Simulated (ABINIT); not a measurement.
**TlBr (Fm-3m): G0W0 with ABINIT, start to end**

How does a plane-wave GW calculation on TlBr (Fm-3m) run from the first input to the gap?

Method: LDA and many-body steps on it, plane waves, in ABINIT 10.8.3.

Most raw output is cut from this account.

### 1. Set-up

It takes space group Fm-3m (No. 225, cubic). Conventional cell: a = 6.684 Å, b = 6.684 Å, c = 6.684 Å, α = 90.00°, β = 90.00°, γ = 90.00°. Nearest to Tl lie 6 Br at 3.34 Å. Nearest to Br lie 6 Tl at 3.34 Å. Farther neighbours and most contacts between anions are not listed.

The cell and positions are those that the Materials Project relaxed with its own functionals (PBE, PBE+U or r2SCAN), kept fixed. This is not the form that TlBr usually takes at ambient conditions. Spin-orbit coupling is left out unless a step names it.

### 2. Ground state

This step: ABINIT 10.8.3; DFT, LDA, plane waves, norm-conserving pseudopotentials.

The ground-state density comes first.

Input file run.abi:

```
acell 3*1.0 Angstrom
rprim 
  -0.000000000000 3.342041763500 3.342041763500
  3.342041763500 -0.000000000000 3.342041763500
  3.342041763500 3.342041763500 -0.000000000000
ntypat 2
znucl 81 35
natom 2
typat 1 2
xred 
  0.000000000000 0.000000000000 0.000000000000
  0.500000000000 0.500000000000 0.500000000000
pp_dirpath "pseudos"
pseudos "Tl.upf, Br.upf"
ecut 34
ngkpt 6 6 6
nshiftk 1
shiftk 0 0 0
kptopt 1
chksymbreak 0
nband 24
occopt 1
tolvrs 1e-10
nstep 60
prtwf 0
optforces 0
optstress 0
indata_prefix "in"
outdata_prefix "out"
tmpdata_prefix "tmp"
```

Command:

```bash
$ OMP_NUM_THREADS=1 mpirun -n 4 abinit run.abi > log
```

Wall time 44 s (4 MPI ranks of Intel Xeon Platinum 8259CL at 2.50GHz (Skylake/Cascade Lake), shared host); peak memory 0.39 GiB; 2.9 min of CPU time.

Numbers from this step:

* total energy: -9022.7175 eV
* gap: 1.958 eV
* k of the valence top: 0.5, 0, 0
* k of the conduction bottom: 0.5, 0, 0
* least direct gap: 1.958 eV

The gap is direct, at (0.500, 0.000, 0.000).

### 3. Bands along the symmetry lines

The cheap functional maps the bands first; the places of the edges decide which points the dearer methods must see.

Input file run.abi:

```
acell 3*1.0 Angstrom
rprim 
  -0.000000000000 3.342041763500 3.342041763500
  3.342041763500 -0.000000000000 3.342041763500
  3.342041763500 3.342041763500 -0.000000000000
ntypat 2
znucl 81 35
natom 2
typat 1 2
xred 
  0.000000000000 0.000000000000 0.000000000000
  0.500000000000 0.500000000000 0.500000000000
pp_dirpath "pseudos"
pseudos "Tl.upf, Br.upf"
ecut 34
iscf -2
irdden 1
kptopt 0
nkpt 50
kpt 
  0.00000000 0.00000000 0.00000000
  0.06250000 0.00000000 0.06250000
  0.12500000 0.00000000 0.12500000
  0.18750000 0.00000000 0.18750000
  0.25000000 0.00000000 0.25000000
  0.31250000 0.00000000 0.31250000
  0.37500000 0.00000000 0.37500000
  0.43750000 0.00000000 0.43750000
  0.50000000 0.00000000 0.50000000
  0.51562500 0.03125000 0.51562500
  0.53125000 0.06250000 0.53125000
  0.54687500 0.09375000 0.54687500
  0.56250000 0.12500000 0.56250000
  0.57812500 0.15625000 0.57812500
  0.59375000 0.18750000 0.59375000
  0.60937500 0.21875000 0.60937500
  0.62500000 0.25000000 0.62500000
  0.37500000 0.37500000 0.75000000
  0.32812500 0.32812500 0.65625000
  0.28125000 0.28125000 0.56250000
  0.23437500 0.23437500 0.46875000
  0.18750000 0.18750000 0.37500000
  0.14062500 0.14062500 0.28125000
  0.09375000 0.09375000 0.18750000
  0.04687500 0.04687500 0.09375000
  0.00000000 0.00000000 0.00000000
  0.06250000 0.06250000 0.06250000
  0.12500000 0.12500000 0.12500000
  0.18750000 0.18750000 0.18750000
  0.25000000 0.25000000 0.25000000
  0.31250000 0.31250000 0.31250000
  0.37500000 0.37500000 0.37500000
  0.43750000 0.43750000 0.43750000
  0.50000000 0.50000000 0.50000000
  0.50000000 0.46875000 0.53125000
  0.50000000 0.43750000 0.56250000
  0.50000000 0.40625000 0.59375000
  0.50000000 0.37500000 0.62500000
  0.50000000 0.34375000 0.65625000
  0.50000000 0.31250000 0.68750000
  0.50000000 0.28125000 0.71875000
  0.50000000 0.25000000 0.75000000
  0.50000000 0.21875000 0.71875000
  0.50000000 0.18750000 0.68750000
  0.50000000 0.15625000 0.65625000
  0.50000000 0.12500000 0.62500000
  0.50000000 0.09375000 0.59375000
  0.50000000 0.06250000 0.56250000
  0.50000000 0.03125000 0.53125000
  0.50000000 0.00000000 0.50000000
istwfk *1
nband 26
nbdbuf 2
tolwfr 1e-08
nstep 40
prtwf 0
prtvol 0
indata_prefix "in"
outdata_prefix "out"
tmpdata_prefix "tmp"
```

Run time: 66 s. Hardware: 4 MPI ranks; peak memory 0.39 GiB.

Numbers from this step:

```yaml
gap: 1.958 eV
k_of_the_valence_top: 0.5, 0.5, 0.5
k_of_the_conduction_bottom: 0.5, 0.5, 0.5
least_direct_gap: 1.958 eV
```

The gap is 1.958 eV, as in the run before at this level.

Electronic bands along the path, in eV, zero at the top of the highest filled band:

```
    point  band 16  band 17  band 18  band 19  band 20  band 21  band 22  band 23
        Γ    -4.32    -1.57    -1.57    -1.57     6.04     6.04     6.04     8.01
  halfway    -4.65    -1.83    -1.83    -0.99     3.48     5.60     5.60     6.39
        X    -4.00    -2.97    -2.11    -2.11     5.06     5.67     5.80     5.80
  halfway    -4.18    -2.91    -2.04    -1.87     4.94     5.01     5.55     6.39
        U    -4.52    -2.74    -1.86    -1.34     3.98     4.92     5.01     7.28
jump to K    -4.52    -2.74    -1.86    -1.34     3.98     4.92     5.01     7.28
  halfway    -4.86    -1.94    -1.38    -0.54     3.04     4.41     5.02     8.51
        Γ    -4.32    -1.57    -1.57    -1.57     6.04     6.04     6.04     8.01
  halfway    -4.83    -1.49    -1.49    -0.83     3.53     4.81     4.81     7.73
        L    -5.21    -1.41    -1.41     0.00     1.96     4.02     4.02     8.65
  halfway    -4.92    -2.07    -1.79    -0.61     2.90     4.49     4.61     8.76
        W    -4.46    -2.56    -2.56    -0.81     3.73     4.89     4.89     8.79
  halfway    -4.27    -2.85    -2.25    -1.47     4.71     4.98     5.05     7.00
        X    -4.00    -2.97    -2.11    -2.11     5.06     5.67     5.80     5.80
```

### 4. Empty states on the mesh, 4×4×4 mesh, 81 bands

The sums over transitions need many empty states on a uniform mesh; this step solves for them.

Input file run.abi:

```
acell 3*1.0 Angstrom
rprim 
  -0.000000000000 3.342041763500 3.342041763500
  3.342041763500 -0.000000000000 3.342041763500
  3.342041763500 3.342041763500 -0.000000000000
ntypat 2
znucl 81 35
natom 2
typat 1 2
xred 
  0.000000000000 0.000000000000 0.000000000000
  0.500000000000 0.500000000000 0.500000000000
pp_dirpath "pseudos"
pseudos "Tl.upf, Br.upf"
ecut 34
ngkpt 4 4 4
nshiftk 1
shiftk 0 0 0
kptopt 1
chksymbreak 0
iscf -2
irdden 1
istwfk *1
nband 81
nbdbuf 6
tolwfr 1e-09
nstep 60
prtvol 0
indata_prefix "in"
outdata_prefix "out"
tmpdata_prefix "tmp"
```

Wall time 53 s (4 MPI ranks); peak memory 0.36 GiB.

This step gave:

```yaml
gap: 1.958 eV
k_of_the_valence_top: 0.5, 0, 0
k_of_the_conduction_bottom: 0.5, 0, 0
least_direct_gap: 1.958 eV
k_points_computed: 8
lowest_point_of_the_top_converged_band_above_the_valence_top: 42.41 eV
```

On this mesh the gap is 1.958 eV.

### 5. Screening, 4×4×4 mesh, 75 bands, screening to 108.8 eV

The RPA dielectric matrix is built and inverted for each q.

This step: RPA screening on LDA, plane waves, norm-conserving pseudopotentials.

Edit run.abi of step 4 so:

```diff
@@ -20,10 +20,11 @@
 chksymbreak 0
-iscf -2
-irdden 1
 istwfk *1
-nband 81
-nbdbuf 6
-tolwfr 1e-09
-nstep 60
-prtvol 0
+occopt 1
+irdwfk 1
+optdriver 3
+nband 75
+ecuteps 4
+inclvkb 2
+awtr 1
+symchi 1
 indata_prefix "in"
```

Elapsed: 67 s, on 4 MPI ranks; peak memory 1 GiB.

Numbers from this step:

```
ε∞ with local fields, on this mesh, along the program's q direction : 5.171
the same without local fields                                       : 6.141
plasma frequency                                                    : 26.49 eV
plane waves in the screening matrix                                 : 181
```

Local fields lower ε∞ by 16 %.

### 6. Self-energy, 4×4×4 mesh, 75 bands, screening to 108.8 eV

The self-energy is evaluated for the states that the input lists, and the levels follow from it, in one-shot runs by the linearised quasiparticle equation.

This step: G0W0 on LDA, plane waves, norm-conserving pseudopotentials.

Edit run.abi of step 5 so:

```diff
@@ -23,8 +23,17 @@
 irdwfk 1
-optdriver 3
+optdriver 4
 nband 75
+gwcalctyp 0
+ecutsigx 34
+symsigma 1
+nkptgw 2
+kptgw 
+  0.5000000000 0.0000000000 0.0000000000
+  0.0000000000 0.0000000000 0.0000000000
+bdgw 
+  17 22
+  17 22
 ecuteps 4
-inclvkb 2
-awtr 1
-symchi 1
+irdscr 1
+ppmodel 1
 indata_prefix "in"
```

It took 18 s on 4 MPI ranks; peak memory 1.1 GiB.

Numbers from this step:

```
G0W0 gap on the points computed              : 3.66 eV
starting gap on the mesh                     : 1.958 eV
k of the valence top                         : 0.5, 0, 0
k of the conduction bottom                   : 0.5, 0, 0
Z at the valence top                         : 0.807
Z at the conduction bottom                   : 0.835
least direct G0W0 gap on the computed points : 3.66 eV
```

The gap on the mesh goes from 1.96 eV to 3.66 eV, a correction of +1.70 eV.

Limits: finite bands, cutoff and mesh; no spin-orbit coupling. v1 is the top filled band, c1 the lowest empty one. Levels before and after the correction, in eV, zero at the valence-band top of each column:

|  | conduction bottom | valence top |
| --- | --- | --- |
| Kohn-Sham | 1.96 | 0.00 |
| G0W0 | 3.66 | 0.00 |

|  | level | energy (eV) |
| --- | --- | --- |
| Kohn-Sham | (0.5 0 0) v3-v2 | -1.407 |
| Kohn-Sham | (0.5 0 0) v1 | 0.000 |
| Kohn-Sham | (0.5 0 0) c1 | 1.958 |
| Kohn-Sham | (0.5 0 0) c2-c3 | 4.016 |
| G0W0 | (0.5 0 0) v3-v2 | -1.791 |
| G0W0 | (0.5 0 0) v1 | 0.000 |
| G0W0 | (0.5 0 0) c1 | 3.660 |
| G0W0 | (0.5 0 0) c2-c3 | 6.087 |

### 7. Where the time went

Times are wall times on 4 MPI ranks of Intel Xeon Platinum 8259CL at 2.50GHz (Skylake/Cascade Lake), shared host, good to a factor of about two.

```
                          step  time  share  memory (GiB)
                  ground state  44 s   18 %          0.39
bands along the symmetry lines  66 s   27 %          0.39
      empty states on the mesh  53 s   21 %          0.36
                     screening  67 s   27 %           1.0
                   self-energy  18 s    7 %           1.1
```

### 8. Outcome

```
LDA gap              : 1.96 eV, direct
G0W0 gap on the mesh : 3.66 eV
GW settings          : 4×4×4 mesh, 75 bands, screening to 108.8 eV, Godby-Needs plasmon pole
known limits         : not at the basis limit; no spin-orbit coupling
```

G0W0 moves the gap on the mesh from 1.96 eV to 3.66 eV (+1.70 eV), with Z of 0.81 and 0.83 at the edges. Local fields lower the RPA ε∞ on this mesh from 6.14 to 5.17. Only 2 of the mesh's irreducible points were corrected, so a valley elsewhere could overtake. Bands and cutoff are finite, so the gap is not at the basis limit. The miss can reach some tenths of an eV and take either sign; the mesh is an error of its own. In the G0W0 run levels were corrected at 2 k points alone, so a gap called «on the mesh» is the least over those, and an edge elsewhere would be missed. Where an edge is built on 6p states of lead, bismuth or thallium, scalar-relativistic gaps usually stand too wide, by a few tenths to over one eV. The many-body steps are scalar-relativistic: spin-orbit coupling is not in them.

[Paths, hosts, dates, memory and timing lines, banners, echoed tables and standing remarks are left out of the program output.]

[Logs are printed without paths, hosts, clocks, repeated set-up lines and the standing remarks that a program may print on its own settings, such as how far it seeks lower states.]

[Runs of the session that timed out or met a known fault of the program may be left out.]

[Hosts, paths, dates, database ids (printed as entryN), source tags and the programs' standing remarks are cut or masked in the printed files.]

[G0W0 gaps are taken among the corrected bands and points alone; a level outside them can change the order at an edge.]

[Where the unnamed code stands beside ABINIT at settings called matched, ABINIT's density can come from a denser mesh and the files from another edition; pairs whose starting gaps differed by over 0.03 eV were left out, so agreement reads better than it is.]
